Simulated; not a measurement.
# SiC (F-43m): Sb_C, q = 0

One charge state (0) of a substitutional impurity in SiC (F-43m), run in a cell of 54 host atoms with 1 C taken out and 1 Sb put in.

Method: plane-wave PAW DFT, r2SCAN; relaxation and single points of a defect supercell.

### 1. The starting structure

The cell holds 54 atoms: 27 Si, 26 C and 1 Sb. Its edges and angles: a = 9.242 Å, b = 9.242 Å, c = 9.242 Å, α = 60.0°, β = 60.0°, γ = 60.0°. It derives from SiC (space group F-43m). Nearest the centre at fractional (0.417, 0.417, 0.417): Sb28 at 0.00 Å, Si29 at 1.89 Å, Si33 at 1.89 Å, Si45 at 1.89 Å, Si27 at 1.89 Å, C46 at 3.08 Å, C34 at 3.08 Å, C16 at 3.08 Å.

Coordinates:

```xyz
54
Lattice="0.0000 6.5349 6.5349 6.5349 0.0000 6.5349 6.5349 6.5349 0.0000" Properties=species:S:1:pos:R:3 pbc="T T T"
Si    0.0000    0.0000    0.0000
C     1.0891    1.0891    1.0891
Si    2.1783    2.1783    0.0000
C     3.2674    3.2674    1.0891
Si    4.3566    4.3566    0.0000
C     5.4457    5.4457    1.0891
Si    2.1783    0.0000    2.1783
C     3.2674    1.0891    3.2674
Si    4.3566    2.1783    2.1783
C     5.4457    3.2674    3.2674
Si    6.5349    4.3566    2.1783
C     7.6240    5.4457    3.2674
Si    4.3566    0.0000    4.3566
C     5.4457    1.0891    5.4457
Si    6.5349    2.1783    4.3566
C     7.6240    3.2674    5.4457
Si    8.7132    4.3566    4.3566
C     9.8023    5.4457    5.4457
Si    0.0000    2.1783    2.1783
C     1.0891    3.2674    3.2674
Si    2.1783    4.3566    2.1783
C     3.2674    5.4457    3.2674
Si    4.3566    6.5349    2.1783
C     5.4457    7.6240    3.2674
Si    2.1783    2.1783    4.3566
C     3.2674    3.2674    5.4457
Si    4.3566    4.3566    4.3566
Sb    5.4457    5.4457    5.4457
Si    6.5349    6.5349    4.3566
C     7.6240    7.6240    5.4457
Si    4.3566    2.1783    6.5349
C     5.4457    3.2674    7.6240
Si    6.5349    4.3566    6.5349
C     7.6240    5.4457    7.6240
Si    8.7132    6.5349    6.5349
C     9.8023    7.6240    7.6240
Si    0.0000    4.3566    4.3566
C     1.0891    5.4457    5.4457
Si    2.1783    6.5349    4.3566
C     3.2674    7.6240    5.4457
Si    4.3566    8.7132    4.3566
C     5.4457    9.8023    5.4457
Si    2.1783    4.3566    6.5349
C     3.2674    5.4457    7.6240
Si    4.3566    6.5349    6.5349
C     5.4457    7.6240    7.6240
Si    6.5349    8.7132    6.5349
C     7.6240    9.8023    7.6240
Si    4.3566    4.3566    8.7132
C     5.4457    5.4457    9.8023
Si    6.5349    6.5349    8.7132
C     7.6240    7.6240    9.8023
Si    8.7132    8.7132    8.7132
C     9.8023    9.8023    9.8023
```

The host's dielectric constants go in as inputs: 7.06 for the electrons alone, 10.43 with the ions, computed on the host (DFPT, PBEsol, on the r2SCAN cell), and a cell off the functional's own equilibrium shifts the ionic part.

The cell's shortest repeat is 9.2 Å.

The run is spin-polarised, with the moment locked to 1 μB.

### 2. Relaxation, r2SCAN

Each atom starts 0.05 Å or so off its site in a random direction: a symmetric start keeps its symmetry, and would miss off-centre moves and Jahn–Teller distortions. Forces are taken on a 2×2×2 shifted mesh. The electron count is odd, so at least one spin is unpaired; this run locks the moment at 1 μB.

Input file q0_M1.relax/input.yaml:

```yaml
crystal:
  lattice:
    - [0.0, 2.17829624, 2.17829624]
    - [2.17829624, 0.0, 2.17829624]
    - [2.17829624, 2.17829624, 0.0]
  atoms:
    - { symbol: Si, position: [0.0, 0.0, 0.0] }
    - { symbol: C, position: [0.25, 0.25, 0.25] }
  supercell: [3, 3, 3]
  defects: [{ substitution: { at: 27, symbol: Sb } }]
basis:
  ecutwfc: 500
  xc_grid: 2
hamiltonian:
  xc: r2scan
  pseudopotentials: { kind: paw, paw: { folder: soft_1 } }
kpoints:
  mp_grid: { grid: [2, 2, 2], shift: [0.5, 0.5, 0.5] }
magnetization:
  spin_polarized: true
  initial_magnetization: 1
  spin_locking: { lock_magnetization: hard }
scf:
  occupations: { method: fixed }
  max_iter: 80
output:
  forces: true
  charged_corrections: { epsilon: 7.06, static_epsilon: 10.43 }
relax:
  f_tol: 0.02
  max_steps: 80
  random_displacement: { amplitude: 0.05, seed: 2904 }
checkpoint:
  write: "../q0_M1.relax.run"
  compress: false
  write_wavefunctions: true
  write_every: 100000
```

Command:

```sh
$ dft run input.yaml --threads 4 --pin off --max-ram 7536MiB --backend cpu --events-out ev --progress --plain --runs-dir out
```

Numbers of over 12 decimals in the logs are rounded to 6 here.

The program printed:

```text
[... repeated set-up lines and file paths are left out, and long positions are rounded to six places ...]
Warning: This run holds its total moment fixed (magnetization.spin_locking.lock_magnetization: hard) and mixes its density by anderson or broyden (scf.mixing.algorithm, typed or taken by auto). [...]
Engine: dft, x86_64-unknown-linux-gnu
Pseudopotentials: kind: paw
Pseudopotential: Si, paw, valence charge 4, recommended cutoff 500 eV (meta_gga), soft_1/Si.paw
Pseudopotential: C, paw, valence charge 4, recommended cutoff 500 eV (meta_gga), soft_1/C.paw
Pseudopotential: Sb, paw, valence charge 15, recommended cutoff 500 eV (meta_gga), soft_1/Sb.paw
Functional definition: r2SCAN
  parameter k0 = 0.174
  parameter k1 = 0.065
  parameter a1 = 4.9479
  exchange = r2scan_x(k0 = k0, k1 = k1, a1 = a1)
  correlation = r2scan_c
Crystal: 54 atoms, lattice volume = 558.142 Å³
Basis set: ecut = 500 eV, 14163 PW (Γ), exchange–correlation on 144×144×144 points (8 copies of the dense FFT grid, shifted against one another)
Bands: 168, of which v1, the nominal top of the filled ones, is band 114 counted from 1 (113 counted from 0)
Symmetry: 1 space group operations
k-points: 4 of 8 (time reversal used)
Non-local potential: Si, projectors of the file, l = 0: 2, l = 1: 2, l = 2: 1
Non-local potential: C, projectors of the file, l = 0: 2, l = 1: 2, l = 2: 1
Non-local potential: Sb, projectors of the file, l = 0: 2, l = 1: 2, l = 2: 2, l = 3: 1
PAW form: soft (Blöchl's): semilocal exchange-correlation on the pseudo side does not see the compensation charge
PAW frozen core: Si, regenerated for the run's functional (the file was generated under x = pbe(κ = 0.804, μ = 0.219515), c = pbe(β = 0.066725))
PAW frozen core: C, regenerated for the run's functional (the file was generated under x = pbe(κ = 0.804, μ = 0.219515), c = pbe(β = 0.066725))
PAW frozen core: Sb, regenerated for the run's functional (the file was generated under x = pbe(κ = 0.804, μ = 0.219515), c = pbe(β = 0.066725))
PAW one-centre angular grid: Si, 302 points (default); XC on 160 Gauss nodes
PAW one-centre angular grid: C, 302 points (default); XC on 219 of its mesh's 2255 points in the sphere
PAW one-centre angular grid: Sb, 590 points (default); XC on 160 Gauss nodes
Initial density: superposition of atomic densities (chi_scale 0.1, normalization cell)
Starting moments: Σ|m| = 1 μB on 54 of 54 sites
Initial wavefunctions: pseudopotential atomic-orbital guess
Functional: x = r2scan, c = r2scan; τ floored in thin density (d = 2e-4 eV/Å³)
SCF iter   1: F=—  HF=-30322.456265 eV  |F-HF|=—  |Δ(HF+E_count)|=         —  Δρ=7.20e-2 (↑7.08e-2 ↓7.20e-2)  dr2=1.42e2  dr2_τ=3.70e0  dr2_m=5.94e-3  M=1.000 μB ∫|m|=1.000 μB  β_m=1.20  ethr=3.10e-3  ⟨swp⟩=5.0  Hψ=4688  notcnv=0  defer=406
preconditioner: auto → Resta (q_TF=auto, 2.348 Å⁻¹)  ε∞=3.9  [insulator: Δε(μ)=0.139 eV  Ē_g=13.682 eV  n_scr=112 (ndim 8)  ℏωp=23.2 eV  f_vac=0.000  ε∞_Penn≈3.9]
spin=Collinear: Resta preconditioning applied to the charge; magnetization (m = ρ↑ − ρ↓) channel mixes plain (no charge-response kernel on spin).
SCF iter   2: F=—  HF=-30295.403447 eV  |F-HF|=—  |Δ(HF+E_count)|=    2.71e1  Δρ=4.17e-2 (↑4.16e-2 ↓4.17e-2)  dr2=4.62e1  dr2_τ=1.93e-1  dr2_m=1.68e-4  M=1.000 μB ∫|m|=1.025 μB  β_m=1.20  ethr=3.10e-3  ⟨swp⟩=3.0  Hψ=2348  notcnv=0  defer=411  κ⁻¹=1.0e0(r=1)
SCF iter   3: F=—  HF=-30286.881472 eV  |F-HF|=—  |Δ(HF+E_count)|=    8.52e0  Δρ=1.60e-2 (↑1.60e-2 ↓1.59e-2)  dr2=3.96e0  dr2_τ=1.77e-2  dr2_m=8.66e-5  M=1.000 μB ∫|m|=1.065 μB  β_m=1.20  ethr=3.10e-3  ⟨swp⟩=3.0  Hψ=2109  notcnv=0  defer=415  κ⁻¹=6.1e-2(r=2)
SCF iter   4: F=—  HF=-30287.256632 eV  |F-HF|=—  |Δ(HF+E_count)|=   3.75e-1  Δρ=1.05e-2 (↑1.05e-2 ↓1.05e-2)  dr2=1.43e0  dr2_τ=7.41e-3  dr2_m=2.86e-5  M=1.000 μB ∫|m|=1.060 μB  β_m=1.20  ethr=1.74e-3  ⟨swp⟩=2.9  Hψ=2059  notcnv=0  defer=420  κ⁻¹=3.6e-3(r=3)
SCF iter   5: F=—  HF=-30287.491773 eV  |F-HF|=—  |Δ(HF+E_count)|=   2.35e-1  Δρ=1.24e-3 (↑1.24e-3 ↓1.24e-3)  dr2=2.76e-2  dr2_τ=4.33e-4  dr2_m=1.02e-4  M=1.000 μB ∫|m|=1.049 μB  β_m=1.20  ethr=6.31e-4  ⟨swp⟩=3.2  Hψ=1857  notcnv=0  defer=418  κ⁻¹=6.8e-5(r=4)
SCF iter   6: F=—  HF=-30287.490257 eV  |F-HF|=—  |Δ(HF+E_count)|=   1.52e-3  Δρ=7.72e-4 (↑7.71e-4 ↓7.72e-4)  dr2=1.08e-2  dr2_τ=5.52e-5  dr2_m=6.28e-6  M=1.000 μB ∫|m|=1.050 μB  β_m=1.20  ethr=1.22e-5  ⟨swp⟩=2.8  Hψ=1704  notcnv=0  defer=420  κ⁻¹=6.3e-5(r=5)
SCF iter   7: F=—  HF=-30287.491891 eV  |F-HF|=—  |Δ(HF+E_count)|=   1.63e-3  Δρ=2.84e-4 (↑2.84e-4 ↓2.76e-4)  dr2=1.35e-3  dr2_τ=6.83e-6  dr2_m=5.29e-6  M=1.000 μB ∫|m|=1.051 μB  β_m=1.20  ethr=4.74e-6  ⟨swp⟩=3.0  Hψ=1898  notcnv=0  defer=420  κ⁻¹=3.7e-6(r=6)
SCF iter   8: F=—  HF=-30287.491791 eV  |F-HF|=—  |Δ(HF+E_count)|=   9.99e-5  Δρ=1.95e-4 (↑1.86e-4 ↓1.95e-4)  dr2=5.77e-4  dr2_τ=2.81e-6  dr2_m=2.98e-6  M=1.000 μB ∫|m|=1.050 μB  β_m=1.20  ethr=5.96e-7  ⟨swp⟩=1.4  Hψ=1347  notcnv=0  defer=420  κ⁻¹=2.5e-6(r=7)
SCF iter   9: F=—  HF=-30287.491997 eV  |F-HF|=—  |Δ(HF+E_count)|=   2.06e-4  Δρ=3.81e-5 (↑3.08e-5 ↓3.81e-5)  dr2=2.05e-5  dr2_τ=1.28e-7  dr2_m=4.96e-7  M=1.000 μB ∫|m|=1.050 μB  β_m=1.20  ethr=2.54e-7  ⟨swp⟩=2.0  Hψ=1860  notcnv=0  defer=420  κ⁻¹=2.1e-7(r=8)
SCF iter  10: F=—  HF=-30287.492000 eV  |F-HF|=—  |Δ(HF+E_count)|=   2.85e-6  Δρ=2.11e-5 (↑2.11e-5 ↓2.04e-5)  dr2=7.19e-6  dr2_τ=3.67e-8  dr2_m=3.05e-8  M=1.000 μB ∫|m|=1.050 μB  β_m=1.20  ethr=4.41e-9  ⟨swp⟩=4.0  Hψ=3949  notcnv=0  κ⁻¹=8.1e-8(r=8)
SCF iter  11: F=-30287.491996 eV  HF=-30287.491996 eV  |F-HF|=3.64e-8  |Δ(HF+E_count)|=   3.79e-6  Δρ=8.22e-6 (↑7.71e-6 ↓8.22e-6)  dr2=8.87e-7  dr2_τ=6.32e-9  dr2_m=1.56e-8  M=1.000 μB ∫|m|=1.050 μB  ethr=3.17e-9  ⟨swp⟩=4.0  Hψ=3524  notcnv=0
SCF 1 converged in 11 iterations: F = -30287.491996 eV  dr2 = 8.87e-7
  greatest PAW one-centre occupation: 0.996 electrons in one spin orbital (limit 2), on the Sb atom at site 27 (counted from 0), in its partial waves of l = 2
relax step   1: F+E_penalty+E_count = -30287.49199620 eV  Δ(F+E_penalty+E_count) = +0.000e0 eV  max|allowed force component| = 1.763e1 eV/Å  Δτ_max = 0.0000 Å  (11 SCF iters, dr2 threshold 1.00e-5 eV, accepted)
[... the SCF cycles and remarks between the steps are left out from here to the last step ...]
relax step   2: F+E_penalty+E_count = -30299.36945795 eV  Δ(F+E_penalty+E_count) = -1.188e1 eV  max|allowed force component| = 7.243e0 eV/Å  Δτ_max = 0.1949 Å  (8 SCF iters, dr2 threshold 1.00e-4 eV, accepted)
relax step   3: F+E_penalty+E_count = -30304.54290350 eV  Δ(F+E_penalty+E_count) = -5.173e0 eV  max|allowed force component| = 1.293e0 eV/Å  Δτ_max = 0.2000 Å  (8 SCF iters, dr2 threshold 1.00e-4 eV, accepted)
relax step   4: F+E_penalty+E_count = -30304.53558217 eV  Δ(F+E_penalty+E_count) = +7.321e-3 eV  max|allowed force component| = 1.399e0 eV/Å  Δτ_max = 0.2000 Å  (8 SCF iters, dr2 threshold 1.00e-4 eV, rejected (line search))
relax step   5: F+E_penalty+E_count = -30304.82491920 eV  Δ(F+E_penalty+E_count) = -2.820e-1 eV  max|allowed force component| = 5.873e-2 eV/Å  Δτ_max = 0.0602 Å  (13 SCF iters, accepted)
SCF iter   1: F=—  HF=-30304.826507 eV  |F-HF|=—  |Δ(HF+E_count)|=         —  Δρ=1.87e-4 (↑1.84e-4 ↓1.87e-4)  dr2=9.57e-4  dr2_τ=1.72e-4  dr2_m=2.15e-6  M=1.000 μB ∫|m|=1.063 μB  β_m=1.20  ethr=2.51e-6  ⟨swp⟩=5.0  Hψ=2658  notcnv=0  defer=419
SCF iter   2: F=—  HF=-30304.826525 eV  |F-HF|=—  |Δ(HF+E_count)|=   1.83e-5  Δρ=1.35e-4 (↑1.35e-4 ↓1.34e-4)  dr2=4.58e-4  dr2_τ=3.87e-7  dr2_m=2.14e-7  M=1.000 μB ∫|m|=1.063 μB  β_m=1.20  ethr=4.22e-7  ⟨swp⟩=2.6  Hψ=1953  notcnv=0  defer=419  κ⁻¹=1.0e0(r=1)
SCF iter   3: F=—  HF=-30304.826419 eV  |F-HF|=—  |Δ(HF+E_count)|=   1.07e-4  Δρ=6.22e-5 (↑6.17e-5 ↓6.22e-5)  dr2=8.23e-5  dr2_τ=1.55e-7  dr2_m=1.90e-8  M=1.000 μB ∫|m|=1.063 μB  β_m=1.20  ethr=2.02e-7  ⟨swp⟩=2.5  Hψ=1658  notcnv=0  defer=405  κ⁻¹=2.3e-1(r=2)
SCF iter   4: F=—  HF=-30304.826198 eV  |F-HF|=—  |Δ(HF+E_count)|=   2.21e-4  Δρ=2.38e-5 (↑2.31e-5 ↓2.38e-5)  dr2=1.23e-5  dr2_τ=3.12e-8  dr2_m=1.78e-8  M=1.000 μB ∫|m|=1.063 μB  β_m=1.20  ethr=3.62e-8  ⟨swp⟩=2.0  Hψ=1580  notcnv=0  defer=392  κ⁻¹=6.4e-3(r=3)
SCF iter   5: F=—  HF=-30304.826200 eV  |F-HF|=—  |Δ(HF+E_count)|=   1.79e-6  Δρ=8.46e-6 (↑8.46e-6 ↓8.02e-6)  dr2=1.05e-6  dr2_τ=4.74e-9  dr2_m=1.31e-8  M=1.000 μB ∫|m|=1.063 μB  β_m=1.20  ethr=5.44e-9  ⟨swp⟩=2.0  Hψ=1663  notcnv=0  defer=392  κ⁻¹=5.0e-4(r=4)
SCF iter   6: F=—  HF=-30304.826200 eV  |F-HF|=—  |Δ(HF+E_count)|=   4.85e-7  Δρ=4.12e-6 (↑3.91e-6 ↓4.12e-6)  dr2=2.62e-7  dr2_τ=1.20e-9  dr2_m=1.94e-9  M=1.000 μB ∫|m|=1.063 μB  β_m=1.20  ethr=4.61e-10  ⟨swp⟩=2.1  Hψ=1739  notcnv=0  defer=392  κ⁻¹=2.3e-4(r=5)
SCF iter   7: F=—  HF=-30304.826200 eV  |F-HF|=—  |Δ(HF+E_count)|=   1.03e-7  Δρ=1.55e-6 (↑1.43e-6 ↓1.55e-6)  dr2=4.19e-8  dr2_τ=1.66e-10  dr2_m=4.06e-10  M=1.000 μB ∫|m|=1.063 μB  β_m=1.20  ethr=4.41e-11  ⟨swp⟩=4.5  Hψ=4061  notcnv=0  κ⁻¹=5.1e-5(r=6)
SCF iter   8: F=-30304.826200 eV  HF=-30304.826200 eV  |F-HF|=2.80e-9  |Δ(HF+E_count)|=   1.92e-8  Δρ=6.70e-7 (↑6.70e-7 ↓6.02e-7)  dr2=7.38e-9  dr2_τ=2.90e-11  dr2_m=1.20e-10  M=1.000 μB ∫|m|=1.063 μB  ethr=1.85e-11  ⟨swp⟩=3.5  Hψ=3048  notcnv=0
SCF 6 converged in 8 iterations: F = -30304.826200 eV  dr2 = 7.38e-9
relax step   6: F+E_penalty+E_count = -30304.82620035 eV  Δ(F+E_penalty+E_count) = -1.281e-3 eV  max|allowed force component| = 1.625e-2 eV/Å  Δτ_max = 0.0049 Å  (8 SCF iters, accepted)
NSCF: frozen V_eff on 4 k-points
the band table was solved once a step of the walk had ended and its energy, with any forces and stress, was formed, with the checks that follow a solve (7796 applications of the Hamiltonian). They found nothing against the state; [...]
iter 1 solved again at ethr=3.24e-12 eV; its pass at ethr=3.10e-3 eV (dr2=7.35e-9 eV) is discarded
SCF iter   1: F=—  HF=-30304.826200 eV  |F-HF|=—  |Δ(HF+E_count)|=         —  Δρ=6.70e-7 (↑6.70e-7 ↓6.02e-7)  dr2=7.34e-9  dr2_τ=2.89e-11  dr2_m=1.20e-10  M=1.000 μB ∫|m|=1.063 μB  β_m=1.20  ethr=3.24e-12  ⟨swp⟩=2.0  Hψ=4594  notcnv=0
SCF iter   2: F=-30304.826200 eV  HF=-30304.826200 eV  |F-HF|=2.01e-9  |Δ(HF+E_count)|=   2.03e-9  Δρ=4.81e-7 (↑4.81e-7 ↓4.66e-7)  dr2=4.19e-9  dr2_τ=1.38e-11  dr2_m=4.42e-12  M=1.000 μB ∫|m|=1.063 μB  ethr=3.23e-12  ⟨swp⟩=2.5  Hψ=2288  notcnv=0
SCF 7 converged in 2 iterations: F = -30304.826200 eV  dr2 = 4.19e-9
NSCF: frozen V_eff on 4 k-points
the band table was solved once a step of the walk had ended and its energy, with any forces and stress, was formed, with the checks that follow a solve (4987 applications of the Hamiltonian). They found nothing against the state; [...]
SCF converged after 2 iterations
Stability not checked: this state was not tested for a lower state beside it, because the mixer in use, unlike msr1, does not test its closes by its own steps (another_mixer; see scf.mixing.algorithm and scf.lower_state_search)
Magnetization: 1.0000 μB (114.0000 up, 113.0000 down)
Absolute magnetization: 1.0645 μB (∫|ρ↑−ρ↓|, with the PAW one-centre terms)
Spin contamination: 0.0030 ħ² per cell (⟨S²⟩ above its minimum at these occupations)
Per-site moments (μB) at R_I (Å): [(0.00347068, 0.777875), (0.00535948, 0.778627), (0.00410203, 0.758726), [... 51 left out ...]
Free energy (F): -30304.826200 eV
Harris-Foulkes:  -30304.826200 eV  (|F-HF|=2.01e-9)
Internal energy: -30304.826200 eV  (E = F + TS)
E sigma→0 (E₀):  -30304.826200 eV
Fermi energy:    12.023772 (↑ 12.089183, ↓ 10.483727) eV
--- Per-component energies (eV) ---
  E_band       = 620.878896
  E_kinetic    = 3730.411715
  E_local      = -4221.315957  (includes V_loc(G=0)·N_el)
  E_nonlocal   = 1567.966459
  E_hartree    = 1625.059945
  E_xc         = -2796.972197
  E_vxc        = -3232.230720  (∫ρ·V_xc dr)
  E_paw        = -21210.216730  (= ΣΔE_a)
  E_vpaw       = -625.349657  (= ΣTr[D̂ρ^β])
  E_aug_tail   = 0.000420  (compensation charges beyond the density's cutoff)
  E_vtau       = 151.276184  (kinetic-family band-sum trace: ∫τ·v_τ [+ j·A + Jᵃ·Aᵃ] dr)
  E_ewald      = -8997.558097
  E_core_change = -2.201758  (= ΣΔE_core)
  E_smearing   = -0.000000  (= −TS)
  E_closure    = -0.000000  (closes the sum)
  Σ components = -30304.826200   (vs F -30304.826200, Δ=0.00e0)
--- Forces (eV/Å), atoms counted from 1 ---
  atom   1  Si    -0.00496958    -0.00430398    -0.00690365
  atom   2  C     -0.00153674    -0.00289158    -0.00423659
  [... 9 atoms left out ...]
  atom  12  C     -0.00111622     0.00227188    -0.00119267
  [... 3 atoms left out ...]
  atom  16  C     -0.00378976    -0.00086071    -0.00077179
  [... 10 atoms left out ...]
  atom  27  Si    -0.00252456    -0.00608732    -0.00629832
  atom  28  Sb     0.00386250     0.00483835     0.00152424
  atom  29  Si    -0.00610574    -0.00306568     0.01629211
  atom  30  C     -0.00405233    -0.00678832    -0.00200701
  [... 2 atoms left out ...]
  atom  33  Si     0.00763692     0.01519155    -0.00310959
  atom  34  C     -0.00271401    -0.00605329    -0.00431623
  [... 10 atoms left out ...]
  atom  45  Si     0.00731227    -0.00780495    -0.00359929
  atom  46  C      0.00540071    -0.00347048    -0.00161632
  [... 8 atoms left out ...]
  max |Σ_I F_I| component: 3.41e-3 eV/Å
--- Band table (eV; the first three rows and the last of 8) ---
  k-point 0 ↑: bands = ["-18.0881", "-18.0880", "-18.0855", "-17.9982", [... 160 left out ...] "18.6013", "18.6109", "18.8543", "18.8546"]
  k-point 1 ↑: bands = ["-18.0881", "-18.0880", "-18.0855", "-17.9982", [... 160 left out ...] "18.5743", "18.6472", "18.6726", "18.7417"]
  [... further k-points left out ...]
--- Relaxed structure (6 steps of the walk, 5 accepted, 0 SCFs on fresh bases) ---
  F+E_penalty+E_count = -30304.82620035 eV   max|allowed force component| = 1.625e-2 eV/Å
  atoms:
    - { symbol: Si, position: [0.000477, -0.000868, 0.000261] }
    - { symbol: C, position: [0.083872, 0.082522, 0.083625] }
    [... 9 atoms left out ...]
    - { symbol: C, position: [0.076441, 0.416664, 0.756196] }
    [... 3 atoms left out ...]
    - { symbol: C, position: [0.076470, 0.755082, 0.417757] }
    [... 10 atoms left out ...]
    - { symbol: Si, position: [0.315521, 0.314142, 0.315293] }
    - { symbol: Sb, position: [0.416468, 0.415089, 0.416281] }
    - { symbol: Si, position: [0.316634, 0.315316, 0.718680] }
    - { symbol: C, position: [0.418004, 0.416635, 0.756184] }
    [... 2 atoms left out ...]
    - { symbol: Si, position: [0.316706, 0.717460, 0.316370] }
    - { symbol: C, position: [0.418016, 0.755006, 0.417741] }
    [... 10 atoms left out ...]
    - { symbol: Si, position: [0.718853, 0.315303, 0.316459] }
    - { symbol: C, position: [0.756397, 0.416615, 0.417750] }
    [... 8 atoms left out ...]
```

The job ended after 7.5 min (4 threads of Intel Xeon Platinum 8259CL at 2.50GHz (Skylake/Cascade Lake), shared host; peak memory 3.4 GiB).

Relaxation path:

| step | energy less that of the first step (eV) | largest force component (eV/Å) |
| --- | --- | --- |
| 1 | 0.0000 | 17.6315 |
| 2 | -11.8775 | 7.2429 |
| 3 | -17.0509 | 1.2931 |
| 4 | -17.0436 | 1.3991 |
| 5 | -17.3329 | 0.0587 |
| 6 | -17.3342 | 0.0162 |

Relaxation step 4 was tried and not accepted.

The atoms that moved most (Å, from the sites as typed, ahead of the random displacement, the mean shift of all atoms taken out):

| atom | dx | dy | dz | length |
| --- | --- | --- | --- | --- |
| Si27 | -0.239 | -0.239 | -0.239 | 0.414 |
| Si29 | 0.226 | 0.226 | -0.224 | 0.391 |
| Si45 | -0.224 | 0.226 | 0.226 | 0.390 |
| Si33 | 0.225 | -0.224 | 0.226 | 0.390 |
| C22 | -0.045 | 0.015 | -0.045 | 0.066 |
| C10 | 0.015 | -0.045 | -0.045 | 0.066 |
| C26 | -0.045 | -0.045 | 0.015 | 0.065 |
| C30 | 0.044 | 0.044 | 0.011 | 0.064 |

The largest force component ends at 0.0162 eV/Å, within the tolerance of 0.02 eV/Å. The energy fell by 17.33 eV, counted from the randomly displaced start.

Neighbours of Sb28 at the end:

| atom | distance (Å) |
| --- | --- |
| Si33 | 2.282 |
| Si45 | 2.282 |
| Si29 | 2.282 |
| Si27 | 2.286 |
| C26 | 3.132 |
| C22 | 3.132 |
| C10 | 3.132 |
| C24 | 3.142 |
| C12 | 3.142 |
| C40 | 3.142 |
| C16 | 3.142 |
| C44 | 3.142 |
| C32 | 3.143 |
| C34 | 3.155 |
| C46 | 3.155 |
| C30 | 3.156 |

(Continued in part 2 of 2.)

[Logs are printed without paths, hosts, clocks, repeated set-up lines and the standing remarks that a program may print on its own settings, such as how far it seeks lower states.]

[Hosts, paths, dates, database ids (printed as entryN), source tags and the programs' standing remarks are cut or masked in the printed files.]

[A defect's name tells the site on which it was built; relaxed atoms can leave that site.]

[For some hosts the program warned that the k-mesh of the response run may be too coarse for force constants and the static dielectric constant; such warnings are not shown here.]
